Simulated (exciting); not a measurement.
# Core excitons at the Zr L₃ edge of ZrS2, part 3 of 3

How far do the exchange and direct terms reshape the Zr L₃ edge of ZrS2?

exciting sodium; X-ray absorption, core-level Bethe-Salpeter equation, exchange and statically screened direct term, Tamm-Dancoff, all-electron LAPW+lo LDA.

So far. Step 6 (Exchange alone): Maxima (height): 2.3 eV (0.67), 4.0 eV (0.56), 11.0 eV (0.25) and 17.1 eV (0.16). The spectrum is that of the independent-particle run within 1 %. Step 7 (Direct term alone): Maxima (height): -1.1 eV (1.00), 1.3 eV (0.71) and 9.6 eV (0.18). The spectrum is that of the singlet run within 1 %.

## 9. Shipped basis

Changed against the first singlet run: added local orbitals (Ha) from 0.9 to none.

File input.xml:

```
<input>
  <title>ZrS2</title>
  <structure speciespath="." autormt="false" epslat="1.0e-5">
    <crystal>
      <basevect>6.8597040181 0.0000000000 0.0000000000</basevect>
      <basevect>-3.4298520091 5.9406779420 0.0000000000</basevect>
      <basevect>0.0000000000 0.0000000000 11.0548978270</basevect>
    </crystal>
    <species speciesfile="Zr.xml" rmt="2.300">
      <atom coord="0.0000000000 0.0000000000 0.0000000000"/>
    </species>
    <species speciesfile="S.xml" rmt="2.300">
      <atom coord="0.6666666667 0.3333333333 0.7508000000"/>
      <atom coord="0.3333333333 0.6666666667 0.2492000000"/>
    </species>
  </structure>
  <groundstate do="skip" xctype="LDA_PW" ngridk="5 5 2" rgkmax="7" gmaxvr="14" nempty="8" swidth="0.001" maxscl="100" epsengy="1e-5"/>
  <xs xstype="BSE" ngridk="5 5 2" ngridq="5 5 2" vkloff="0.097 0.273 0.493" rgkmax="7" nempty="34" gqmax="3" lmaxapwwf="5" lmaxemat="3" broad="0.02903" tevout="true">
    <energywindow intv="79.233 80.849" points="439"/>
    <screening screentype="full" nempty="55"/>
    <BSE xas="true" xasspecies="1" xasatom="1" xasedge="L3" bsetype="singlet" nstlxas="1 30"/>
    <qpointset>
      <qpoint>0 0 0</qpoint>
    </qpointset>
    <plan>
      <doonly task="xsgeneigvec"/>
      <doonly task="writepmatxs"/>
      <doonly task="scrgeneigvec"/>
      <doonly task="scrwritepmat"/>
      <doonly task="screen"/>
      <doonly task="scrcoulint"/>
    </plan>
  </xs>
</input>
```

File input.xml for the exchange start (cutoff and plan only):

```
  gqmax="2"
  <plan>
    <doonly task="exccoulint"/>
  </plan>
```

File input.xml for the last start (plan only):

```
  <plan>
    <doonly task="bse"/>
  </plan>
```

Started as:

```sh
OMP_NUM_THREADS=1 mpirun -n 4 exciting
OMP_NUM_THREADS=1 mpirun -n 4 exciting
OMP_NUM_THREADS=4 exciting
```

Numbers of over 12 decimals in the logs are rounded to 6 here.

The log of the run:

```text
| EXCITING SODIUM started for task xsgeneigvec ( 301)                          =
One-shot GS runs for BSE calculations
One-shot GS runs for k+qmt/2 grids
Info(xsgeneigvec): Generating eigenvectors for Q-point      1
Info(xsgeneigvec): Generation of eigenvectors finished
| EXCITING SODIUM started for task writepmatxs ( 320)                          =
Info(writepmatxs): Momentum matrix elements finished
| EXCITING SODIUM started for task scrgeneigvec ( 401)                         =
One-shot GS runs for BSE calculations
One-shot GS runs for k+qmt/2 grids
[...]
Info(setup_bse_block): Setting up RR part of hamiltonian
Info(setup_bse_block): Singlet spin state
Info(bse): Diagonalizing RR Hamiltonian (TDA)
Info(bse): Invoking Lapack routine ZHEEVR
      6000 eigen solutions found in the interval:
         i1=       1 i2=    6000
Info(bse): Writing excition energies and oscillator strengths to text file.
Info(makespectrum_dist): Making spectrum using formula for coupling with time reversed AR basis.
Info(makespectrum_dist): Using formalism for vanishing momentum transfer.
Info(writederived): Writing quantities derived from the macroscopic dielectric function.
Info(bselauncher): Spectrum finished for iqmt=  1
Info(bselauncher): All done for BSE type singlet
```

Run time: 10 min. Hardware: 4 MPI ranks of Arm Neoverse V2, shared host.

Against the singlet run the r.m.s. difference is 4 %. 

```csv
E (eV),first run,this run
-7.0,0.03,0.02
-6.0,0.04,0.03
-5.0,0.05,0.05
-4.0,0.08,0.08
-3.0,0.17,0.16
-2.0,0.44,0.42
-1.0,0.99,0.97
0.0,0.63,0.62
1.0,0.70,0.68
2.0,0.63,0.62
3.0,0.28,0.28
4.0,0.16,0.16
5.0,0.12,0.12
6.0,0.11,0.11
7.0,0.12,0.11
8.0,0.15,0.14
9.0,0.17,0.16
10.0,0.17,0.16
11.0,0.14,0.14
12.0,0.12,0.11
13.0,0.10,0.09
14.0,0.09,0.08
15.0,0.08,0.07
16.0,0.10,0.09
17.0,0.10,0.09
18.0,0.08,0.07
19.0,0.09,0.07
20.0,0.09,0.08
21.0,0.09,0.08
```

## 10. The levels of theory side by side

```
      level  curve passes 0.15 (eV)  highest maximum (eV)  its height
         IP                    -0.5                   2.3        0.67
        RPA                    -0.5                   2.3        0.67
direct only                    -3.1                  -1.1        1.00
    singlet                    -3.1                  -1.1        1.00
```

```
E (eV)    IP   RPA  direct only  singlet
  -7.0  0.01  0.01         0.03     0.03
  -6.0  0.01  0.01         0.04     0.04
  -5.0  0.02  0.02         0.05     0.05
  -4.0  0.02  0.02         0.08     0.08
  -3.0  0.04  0.03         0.17     0.17
  -2.0  0.05  0.05         0.45     0.44
  -1.0  0.10  0.10         0.99     0.99
   0.0  0.24  0.24         0.63     0.63
   1.0  0.45  0.45         0.69     0.70
   2.0  0.63  0.63         0.63     0.63
   3.0  0.57  0.57         0.28     0.28
   4.0  0.56  0.56         0.16     0.16
   5.0  0.43  0.43         0.12     0.12
   6.0  0.25  0.25         0.11     0.11
   7.0  0.18  0.18         0.11     0.12
   8.0  0.17  0.17         0.15     0.15
   9.0  0.19  0.19         0.17     0.17
  10.0  0.22  0.22         0.17     0.17
  11.0  0.25  0.25         0.14     0.14
  12.0  0.22  0.22         0.12     0.12
  13.0  0.18  0.18         0.10     0.10
  14.0  0.14  0.14         0.09     0.09
  15.0  0.12  0.12         0.08     0.08
  16.0  0.12  0.12         0.10     0.10
  17.0  0.16  0.16         0.10     0.10
  18.0  0.13  0.13         0.08     0.08
  19.0  0.12  0.13         0.09     0.09
  20.0  0.13  0.13         0.09     0.09
  21.0  0.14  0.14         0.09     0.09
```

## 11. Results

```json
{"absorber and edge": "Zr L₃, atom 1", "surroundings": "6 S at 2.55 Å (octahedral, site symmetry -3m)", "first bright state": "-1.13 eV from the Kohn–Sham onset, on this mesh", "highest maximum": "-1.1 eV", "cost of the BSE run": "12 min on 4 MPI ranks of Arm Neoverse V2, shared host; the last task ran on as many threads"}
```

In words: Is a core exciton bound? Yes on this mesh: the first bright state (over 5 % of the brightest) lies at -1.13 eV from the Kohn–Sham onset. Changing the half width (eV) from 0.79 to 2.37 alters the spectrum by 38 % r.m.s. Changing the added local orbitals (Ha) from 0.9 to none alters the spectrum by 4 % r.m.s. Exchange alone changes the independent-particle spectrum by 0.1 % r.m.s. Leaving exchange out of the full kernel changes the spectrum by 0.1 % r.m.s. Binding energies aren't converged on 50 k points, and fine structure above the first lines is partly noise of the mesh. Exchange and the short-range direct term aren't converged in the kernel cutoff. The zero comes from the unshifted 5×5×2 ground-state mesh; it is exact only where the band minimum lies on that mesh. The conduction states carry no spin here, so the exchange coupling to the spinor core hole is only partly held. This core level is treated alone, with no coupling to its spin–orbit partner. The Kohn–Sham onset, 2168 eV, is no photon energy (tabulated edge of the element: 2223 eV): the scale needs a rigid shift. No quasiparticle correction widens the gap or stretches the bands. Vibrations and energy-dependent lifetimes are left out. The structure is a published determination, not relaxed.

[Banner, clock and machine lines of the logs are left out without a mark of their own.]

[Logs are printed without paths, hosts, clocks, repeated set-up lines and the standing remarks that a program may print on its own settings, such as how far it seeks lower states.]

[Hosts, paths, dates, database ids (printed as entryN), source tags and the programs' standing remarks are cut or masked in the printed files.]
